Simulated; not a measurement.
# Bands by layer and vacuum level of monolayer H-MoS2, part 3 of 3

Wanted: the bands by layer, the work function or ionisation potential, and valence spectra of monolayer H-MoS2.

From the literature, measured:
- Band energy, valence band maximum at K above that at Gamma: 0.16 eV (scanning tunnelling spectroscopy; monolayer grown on HOPG; 77 K; Difference of STS thresholds assigned to K and Gamma; monolayer on graphite). “Determination of band alignment in the single-layer MoS2/WSe2 heterojunction”, 2015, pmc:4518320.
- Spin–orbit splitting, valence band splitting at K: 144 meV (ARPES, EDC fit, hv=31 eV; MBE-grown epitaxial monolayer islands on graphene/Ir(111); 20 K; From a fit to the energy distribution curve at K; supported on graphene/Ir(111)). “Narrow photoluminescence peak of epitaxial MoS2 on graphene/Ir(111)”, 2018, arxiv:1809.01886.
- Spin–orbit splitting, valence band splitting at K: 150 meV (ARPES (earlier work); monolayer MoS2; rounded literature value quoted for comparison). Quoted in “Electronic Structure, Surface Doping, and Optical Response in Epitaxial WSe2 Thin Films”, 2016, arxiv:1603.06308.

DFT, PBEsol, plane-wave PAW, default files, scalar-relativistic (the session's first sound run).

So far, gap on the k-mesh (eV): step 2 (the crystal that the slab is cut from) 0.841.

### Step 4. Layer-resolved bands, DOS and potential (continued)

The intensity has structure finer than the step of the table below, so its rows give means over 1 eV, whole bins alone (the curve runs from -16.0 to 1.44 eV). Peaks (eV: height): S K-beta -1.7: 100.0; S K-beta, E along x -3.2: 96.3; S K-beta, E along y -3.2: 96.3; S K-beta, E along z -3.8: 99.4, -1.5: 135; S L2,3 -12.4: 99.9.

Shapes are the site's partial DOS without matrix elements, which overweights lines from ligand s bands. Intensity against emission energy less the core level's binding energy, zero at the valence-band maximum; means over each step; values in % of the unpolarised maximum:

```
emission energy less the core level's binding energy (eV)  S K-beta  S K-beta, E along x  S K-beta, E along y  S K-beta, E along z  S L2,3  Mo L-beta2
                                                      -15     0.919                0.860                0.860                 1.04    9.25        5.04
                                                      -14      1.57                 1.45                 1.45                 1.83    26.8        8.41
                                                      -13      2.56                 2.38                 2.38                 2.92    70.4        14.0
                                                      -12      2.68                 2.50                 2.50                 3.05    84.0        16.7
                                                      -11      2.04                 1.98                 1.98                 2.16    27.1        12.9
                                                      -10      2.14                 2.17                 2.17                 2.08    8.08        10.0
                                                       -9      2.94                 3.06                 3.06                 2.71    3.86        10.4
                                                       -8      4.87                 5.18                 5.18                 4.26    2.35        14.1
                                                       -7      11.1                 12.2                 12.2                 8.91    1.82        24.1
                                                       -6      36.5                 40.9                 40.9                 27.8    3.01        46.4
                                                       -5      66.6                 72.0                 72.0                 56.0    5.29        71.2
                                                       -4      83.7                 80.2                 80.2                 90.8    10.7        88.7
                                                       -3      89.5                 93.5                 93.5                 81.6    5.85        99.2
                                                       -2      94.3                 86.3                 86.3                  110    5.06        97.3
                                                       -1      79.2                 62.8                 62.8                  112    3.96        94.6
                                                        0      28.7                 22.6                 22.6                 41.0    1.37        68.0
```

Recipe: projected DOS times atomic cross section and asymmetry factor (unpolarised light, 54.7° from the beam), occupied states only, Fermi edge at 300 K, a Lorentzian width of 0.2 eV growing by 0.08 eV per eV of binding energy, and a resolution of 0.15 eV. Each atom is damped by exp[−depth/(λ cos θ)], θ = 60° from the normal, λ from the universal curve. Curves are cut 10 eV under the photon energy, above any shell that the free atom's threshold puts out of reach, or at the lower edge of the window: 11.1 eV at 21.2 eV, 16 eV at 150 eV, 16 eV at 1486.7 eV and 16 eV at 9251.7 eV. A star in tables and legends marks shells that hold the states left over by the projection (1.1 % of the filled ones), a stand-in for orbitals that the files don't project on. Matrix elements of the solid and inelastic losses aren't modelled, nor non-dipole terms, which matter above 3 keV.

Share of each shell in the spectrum's area (%), by photon energy:

```
shell  21.2 eV  150 eV  1486.7 eV  9251.7 eV
 S 3s      0.0    21.9       34.0       70.2
 S 3p     28.2    56.8       21.5        8.5
Mo 5s      0.0     0.4        1.1        5.8
Mo 4d     71.7    20.9       43.1       15.1
```

Cross sections used, in Mb an electron:

```
shell  21.2 eV  150 eV  1486.7 eV  9251.7 eV
 S 3s        -   0.067     9.8e-4     1.0e-5
 S 3p      1.1   0.071     2.5e-4     5.0e-7
Mo 5s    0.022  0.0084     2.2e-4     5.6e-6
Mo 4d      5.0   0.047     8.4e-4     1.5e-6
```

Regions along c: top from 10.2 to 14.6 Å, middle from 8.5 to 9.7 Å.

States with weight above 0.08 nearest the zero at K of the zone, within the window kept, -5.9 to 4.1 eV (levels that the program groups as degenerate share a row):

```
E (eV)  weight, total  weight, top  weight, middle
 -5.57           1.00         0.24            0.20
 -4.70           1.00         0.33            0.07
 -4.19           1.00         0.28            0.20
 -3.61           1.00         0.26            0.35
 -2.93           1.00         0.40            0.04
 -2.14           1.00         0.28            0.21
 -0.06           1.00         0.10            0.70
  1.63           1.00         0.05            0.62
  3.08           1.00         0.25            0.36
  3.62           1.00         0.11            0.64
```

States with weight above 0.08 nearest the zero at Γ of the zone, within the window kept, -5.9 to 4.1 eV (levels that the program groups as degenerate share a row):

```
E (eV)  weight, total  weight, top  weight, middle
 -5.75           1.00         0.21            0.41
 -2.73           2.00         0.23            1.13
 -1.78           1.00         0.32            0.09
 -1.58           2.00         0.36            0.63
  0.00           1.00         0.20            0.31
  2.78           2.00         0.52            0.53
  3.09           2.00         0.61            0.62
```

States with weight above 0.08 nearest the zero at M of the zone, within the window kept, -5.9 to 4.1 eV (levels that the program groups as degenerate share a row):

```
E (eV)  weight, total  weight, top  weight, middle
 -5.91           1.00         0.29            0.18
 -4.88           1.00         0.34            0.10
 -4.16           1.00         0.23            0.38
 -3.27           1.00         0.20            0.26
 -1.86           1.00         0.32            0.15
 -1.01           1.00         0.33            0.13
 -0.68           1.00         0.17            0.42
  2.25           1.00         0.04            0.83
  2.78           1.00         0.08            0.64
  3.88           1.00         0.19            0.33
```

The largest force component on a free atom is 0.052 eV/Å, a little over the usual target of 0.03 eV/Å.

### Step 5. With spin–orbit coupling

This step: DFT, PBEsol, plane-wave PAW, default files, with spin-orbit coupling.

Spin–orbit coupling splits and shifts levels of heavy atoms, so the bands are solved again with spinors.

input.yaml reads:

```yaml
crystal:
  lattice:
    - [3.1690000002, 0.0, 0.0]
    - [-1.5845000001, 2.7444345048, 0.0]
    - [0.0, 0.0, 18.130296]
  atoms:
    - { symbol: S, position: [0.6666666667, 0.3333333333, 0.5852697185] }
    - { symbol: Mo, position: [0.3333333333, 0.6666666667, 0.5] }
    - { symbol: S, position: [0.6666666667, 0.3333333333, 0.4147302815] }
kpoints:
  mp_grid: { grid: [12, 12, 1] }
  band_path:
    path:
      - [0.3333333333333, 0.3333333333333, 0.0]
      - [0.0, 0.0, 0.0]
      - [0.5, 0.0, 0.0]
      - [0.3333333333333, 0.3333333333333, 0.0]
    npoints: 20
scf:
  occupations: { method: fermi_dirac, width: 0.02 }
  n_extra_bands: 16
hamiltonian:
  xc: pbesol
  pseudopotentials: { kind: paw_fr }
output:
  forces: true
  write_potential: true
  volumetric_format: []
  fatbands: true
magnetization:
  noncollinear: true
  spin_orbit: true
```

Command:

```console
dft run input.yaml --threads 4 --pin off --max-ram 10240MiB --backend cpu --events-out ev --progress --plain --runs-dir out
```

Numbers of over 12 decimals in the logs are rounded to 6 here.

The program printed:

```text
[...]
non-collinear run that drives no moment, with spin-orbit: no starting moment large enough to seed its density (crystal.atoms[].spin), no starting occupations that ask for one, no magnetisation constraint and no magnetic field, so the semilocal B_xc is pinned to zero
Crystal: 3 atoms, lattice volume = 157.681 Å³
Basis set: ecut = 420 eV, 3061 PW (Γ), exchange–correlation on 48×48×250 points (8 copies of the dense FFT grid, shifted against one another)
Bands: 42, of which v1, the nominal top of the filled ones, is band 26 counted from 1 (25 counted from 0)
Symmetry: 12 space group operations + 12 with time reversal
[...]
k-points: 19 of 144 (time reversal used)
Projection manifold: j_resolved (fully-relativistic pseudo-atomic orbitals)
[...]
SCF iter   1: F=—  HF=-6672.748625 eV  |F-HF|=—  |Δ(HF+E_count)|=         —  Δρ=5.10e-2  dr2=6.06e0  dr2_m=0.00e0 (ungated)  ethr=3.10e-3  |M|=0.00e0 ∫|m|=0.00e0 μB  |m|>n=0.0e0 m-floor=0.0e0 τ_xc=0.0e0  β_m=0.30  ⟨swp⟩=11.9  Hψ=5593  notcnv=0  defer=48
[...]
SCF iter   8: F=-6671.289626 eV  HF=-6671.289626 eV  |F-HF|=5.53e-9  |Δ(HF+E_count)|=   4.38e-8  Δρ=7.68e-6  dr2=3.01e-8  dr2_m=0.00e0 (ungated)  ethr=3.85e-10  |M|=0.00e0 ∫|m|=0.00e0 μB  |m|>n=0.0e0 m-floor=0.0e0 τ_xc=0.0e0  ⟨swp⟩=21.7  Hψ=7976  notcnv=0
SCF 1 converged in 8 iterations: F = -6671.289626 eV  dr2 = 3.01e-8
[...]
SCF converged after 8 iterations
Magnetization: |M| = 0.0000 μB,  M = (+0.0000, +0.0000, +0.0000) μB
Absolute magnetization: 0.0000 μB (∫|m|)
  site 0: m = (+0.0000, +0.0000, +0.0000) μB, |m| = 0.0000 μB  (R = 0.99 Å)
  site 1: m = (+0.0000, +0.0000, +0.0000) μB, |m| = 0.0000 μB  (R = 0.99 Å)
  site 2: m = (+0.0000, +0.0000, +0.0000) μB, |m| = 0.0000 μB  (R = 0.99 Å)
Free energy (F): -6671.289626 eV
[...]
Internal energy: -6671.289626 eV  (E = F + TS)
E sigma→0 (E₀):  -6671.289626 eV
Fermi energy:    0.345782 eV
[...]
--- Forces (eV/Å), atoms counted from 1 ---
  atom   1  S     -0.00000000     0.00000000     0.05270962
  atom   2  Mo    -0.00000000     0.00000000    -0.00000000
  atom   3  S      0.00000000     0.00000000    -0.05270962
  max |Σ_I F_I| component: 9.95e-17 eV/Å
--- Band table (eV; the first three rows and the last of 19) ---
  k-point 0: bands = [... 22 lower, -2.0152, -2.0152, -0.4702, -0.4702, 2.2662, 2.2662, 2.3473, 2.3473, ... 12 higher]
  k-point 1: bands = [... 22 lower, -1.6660, -1.6660, -0.5249, -0.5249, 2.1602, 2.1602, 2.3271, 2.3271, ... 12 higher]
  k-point 2: bands = [... 22 lower, -1.5508, -1.5508, -0.7719, -0.7719, 1.8658, 1.8658, 2.1115, 2.1115, ... 12 higher]
  k-point 18: bands = [... 22 lower, -2.6288, -2.6052, -0.6110, -0.4630, 1.1533, 1.1565, 2.5902, 2.6233, ... 12 higher]
```

The job ended after 28 s (4 threads of Intel Xeon Platinum 8488C (Sapphire Rapids), shared host; peak memory 0.94 GiB; 1.8 min of CPU time).

Numbers from this step:

* free energy: -6671.2896 eV
* Fermi energy: 0.3458 eV
* gap on the k-mesh: 1.616 eV
* gap on the path: 1.616 eV
* least direct gap on the path: 1.616 eV
* valence top on path: 0 eV
* ionisation potential, upper face: 5.945 eV
* upper vacuum level less the lowest empty level (Kohn–Sham affinity): 4.329 eV
* ionisation potential, lower face: 5.945 eV

The electronic bands at the labelled points (eV, zero at the valence-band maximum; v1 is the highest filled band, c1 the lowest empty one):

```
  point     v4     v3     v2     v1    c1    c2    c3    c4
      K  -2.17  -2.14  -0.15   0.00  1.62  1.62  3.05  3.09
halfway  -1.06  -1.02  -0.88  -0.81  1.91  1.98  2.48  2.50
      Γ  -1.55  -1.55  -0.01  -0.01  2.73  2.73  2.81  2.81
halfway  -1.32  -1.32  -0.77  -0.77  2.19  2.19  2.39  2.39
      M  -1.03  -1.03  -0.68  -0.68  2.23  2.23  2.77  2.77
halfway  -1.89  -1.88  -0.44  -0.33  2.09  2.15  2.99  3.14
      K  -2.17  -2.14  -0.15   0.00  1.62  1.62  3.05  3.09
```

The two runs compared:

```
                                                                quantity  this run  base run  difference
                                   ionisation potential, upper face (eV)     5.945    5.9569     -0.0119
upper vacuum level less the lowest empty level (Kohn–Sham affinity) (eV)    4.3287    4.3259     0.00280
                                                  gap on the k-mesh (eV)    1.6163    1.6310     -0.0147
```

The path shows a direct gap of 1.62 eV (valence top at K, conduction bottom at K).

### Step 6. Summary of results

| Property | Result |
| --- | --- |
| ionisation potential | 5.96 eV |
| electron affinity (Kohn–Sham) | 4.33 eV |

What this shows: The valence top of monolayer H-MoS2 lies 5.96 eV below the vacuum and the lowest empty level 4.33 eV without spin–orbit coupling (5.95 and 4.33 eV with it). The gap on the path is indirect, from Γ to K; with spin–orbit coupling it is direct at K, 1.62 eV. The scalar-relativistic gap is 0.79 eV wider than in the crystal as given, the usual direction, since the bands that disperse along the stacking narrow in few sheets; relaxation of the sheet may add to it. At 21.2 eV the valence spectrum has its highest listed peaks within 10.7 eV at 0.7 eV (Mo 4d), 1.8 eV (Mo 4d), 3.2 eV (Mo 4d), 3.9 eV (Mo 4d) and 5.2 eV (Mo 4d). At 1486.7 eV the valence spectrum has its highest listed peaks within 13 eV at 0.8 eV (Mo 4d), 1.8 eV (mixed, Mo 4d leading), 3.2 eV (Mo 4d), 3.9 eV (Mo 4d) and 12.3 eV (S 3s). The shell named is the one with most of the intensity, cross sections included, not always the one with most states there. In the main run, from 1486.7 eV towards hard X-rays the S 3s share grows by 36 points, as its cross section falls more slowly with photon energy than those of the shells it gains on. With spin-orbit coupling on, the ionisation potential stays within 0.02 eV. Against experiment, the valence top at K less that at Γ, with spin–orbit coupling, is 0.01 eV here and 0.16 eV measured (“Determination of band alignment in the single-layer MoS2/WSe2 heterojunction”, 2015, pmc:4518320), 0.15 eV lower in the calculation. Against experiment, the spin–orbit splitting of the valence top at K is 0.15 eV here and 0.14 eV measured (“Narrow photoluminescence peak of epitaxial MoS2 on graphene/Ir(111)”, 2018, arxiv:1809.01886), alike to 0.05 eV. The measured sheets lay on substrates, which the free-standing cell leaves out. The in-plane lattice is the parent's, not this functional's own, and band edges are sensitive to such strain. The affinity uses the Kohn–Sham gap, which is too small, so the true affinity is lower and the true ionisation potential usually higher.

[Logs are printed without paths, hosts, clocks, repeated set-up lines and the standing remarks that a program may print on its own settings, such as how far it seeks lower states.]

[Hosts, paths, dates, database ids (printed as entryN), source tags and the programs' standing remarks are cut or masked in the printed files.]

[Maps of the electrostatic potential energy from the program leave out the sawtooth potential of an applied field or a dipole correction, so their vacuum need not be flat; work functions include it.]
